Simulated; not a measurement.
System: LiAg (Pm-3m), space group Pm-3m.

```
Li Ag
1.0
     3.14088    0.00000    0.00000
     0.00000    3.14088    0.00000
     0.00000    0.00000    3.14088
Li Ag
1 1
Direct
  0.00000 0.00000 0.00000
  0.50000 0.50000 0.50000
```

Level of theory: DFT PBEsol, scalar-relativistic, plane waves, PAW; PAW set soft_1. Settings: cutoff 420 eV, 16×16×16 k-mesh, 4×4×4 q-mesh, Methfessel-Paxton occupations, smearing width 0.2 eV, volume 1.03 of the rest volume, PAW set soft 1. With no gap, or one that is small against the smearing, the frequencies hang on the k mesh and the smearing, most of all near Kohn anomalies. The PAW files were made for PBE and serve the other functionals too.

Interpolated from a 4×4×4 q mesh.

Question: Predict the phonon branches.

With 2 atoms in the cell there are 6 branches, three of them acoustic and zero at Γ. The masses differ by a factor of 15.5 (Ag against Li): the 3 top branches, three for each Li, split off, and on this path no mode lies between 92 and 280 cm⁻¹. The highest branch reaches 373 cm⁻¹ on this path, at R. The lowest value on the path is -9.6 cm⁻¹ between M and Γ (imaginary, drawn negative).

The phonon branches at the labelled points (cm⁻¹):

```tsv
point	branch 1	branch 2	branch 3	branch 4	branch 5	branch 6
Γ	0	0	0	323	323	323
halfway	57	57	59	318	318	339
X	82	86	86	315	315	366
halfway	59	59	89	304	333	355
M	34	34	92	280	344	344
halfway	17	72	79	311	330	339
Γ	0	0	0	323	323	323
halfway	60	60	77	329	338	338
R	82	82	82	373	373	373
halfway	61	68	78	325	347	354
X	82	86	86	315	315	366
jump to R	82	82	82	373	373	373
halfway	68	68	83	339	362	362
M	34	34	92	280	344	344
```

The phonon branches as a text plot (rows in cm⁻¹):

```
    365 |      *****                       *********  ********
    349 |    **     *********            ***      ****      * ***
    333 | ***      ***    *******    ******        ****      *
    317 |**********          **********              *****
    301 |          **     ***                                 **
    285 |            *****                                      *
    270 |
    254 |
    238 |
    222 |
    206 |
    190 |
    174 |
    158 |
    142 |
    126 |
    110 |
     94 |       ***********                              *    ***
     78 |     *****        ****      ****  *******************
     62 |   **     *      *   **    *   ***        ****      *
     46 |  *        *** **     **      *                      **
     30 | **           ******   ** ****                         *
     14 |*                   **  * *
     -2 |                      ****
         Γ      X      M          Γ            R        X|R     M
```

The run (DFPT phonons, PBEsol, LiAg, 2 atoms, k-mesh 16×16×16, cutoff 420 eV, q-mesh 4×4×4) took 7 min on 4 threads of Arm Neoverse V1, shared host.

[Logs are printed without paths, hosts, clocks, repeated set-up lines and the standing remarks that a program may print on its own settings, such as how far it seeks lower states.]

[Hosts, paths, dates, database ids (printed as entryN), source tags and the programs' standing remarks are cut or masked in the printed files.]
